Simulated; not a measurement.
A series of runs on BaTiO3 (R3m).

Symmetry: R3m, No. 160, trigonal system. Conventional cell: a = 5.655 Å, b = 5.655 Å, c = 6.955 Å, α = 90.00°, β = 90.00°, γ = 120.00°. Nearest to Ba lie 12 O at 2.79 to 2.89 Å. Ti has 6 O at 1.87 to 2.14 Å nearest. Nearest to O lie 2 Ti at 1.87 to 2.14 Å and 4 Ba at 2.79 to 2.89 Å. Farther neighbours and most contacts between anions are not listed.

```xyz
5
Lattice="2.8274 1.6324 2.3184 -2.8274 1.6324 2.3184 0.0000 -3.2648 2.3184" Properties=species:S:1:pos:R:3 pbc="T T T"
Ba    0.0000    0.0000    0.0000
Ti    0.0000    0.0000    3.3698
O     0.0000    1.6033    2.3988
O    -1.3885   -0.8017    2.3988
O     1.3885   -0.8017    2.3988
```

The cell and positions come from the Crystallography Open Database and are kept as given unless a step says otherwise. Spin-orbit coupling is left out unless a run names it.

G0W0 on LDA, 6×6×6 mesh, hard PAW files, bands and screening cutoff raised together. Program: an electronic-structure code.

```
               run  1000 / bands  G0W0 gap (eV)
1099 bands, 380 eV        0.9099          4.175
 401 bands, 190 eV         2.494          4.116
 188 bands, 110 eV         5.319          4.082
```

**Question.** Fit the values against 1000 / bands by a straight line and predict the withheld run, 666 bands, 270 eV (1000 / bands = 1.502). How good is the prediction?

Least squares: the means are x = 2.908 and y = 4.125 eV; Σ(x − x̄)(y − ȳ) = -0.2007 and Σ(x − x̄)² = 9.978, so the slope is -0.02011.

G0W0: 4.183 −0.0201 x eV, with an r.m.s. residual of 0.012 eV. It predicts 4.153 eV; the run gave 4.150 eV, a miss of −0.003 eV, 3 % of the range of the series. The miss is well under the scatter of the fit, which is partly luck.

With all rows in place the slope between neighbours lies between -0.04256 and -0.01209, so the series is no line and its intercept is not to be trusted; the two rows nearest to it give 4.214 eV.

Limits: not at the basis limit; no spin-orbit coupling.

Wall times in the study that this comes from, which may hold more runs than are used here (G0W0, LDA, BaTiO3, 5 atoms, k-mesh 6×6×6, cutoff 930 eV, contour deformation), all on 1 × NVIDIA H100 80GB HBM3 (shared by up to 3 runs) with 4 threads of AMD EPYC 7R13 (Zen 3), shared host:

| empty bands | screening cutoff | wall time |
| --- | --- | --- |
| 168 | 110 eV | 72 s |
| 381 | 190 eV | 2 min |
| 646 | 270 eV | 5 min |
| 1079 | 380 eV | 11 min |

[Paths, hosts, dates, memory and timing lines, banners, echoed tables and standing remarks are left out of the program output.]

[Logs are printed without paths, hosts, clocks, repeated set-up lines and the standing remarks that a program may print on its own settings, such as how far it seeks lower states.]

[Runs of the session that timed out or met a known fault of the program may be left out.]

[Cells called generated may have been cut or substituted from an entry of the Crystallography Open Database or the Materials Project.]

[Hosts, paths, dates, database ids (printed as entryN), source tags and the programs' standing remarks are cut or masked in the printed files.]
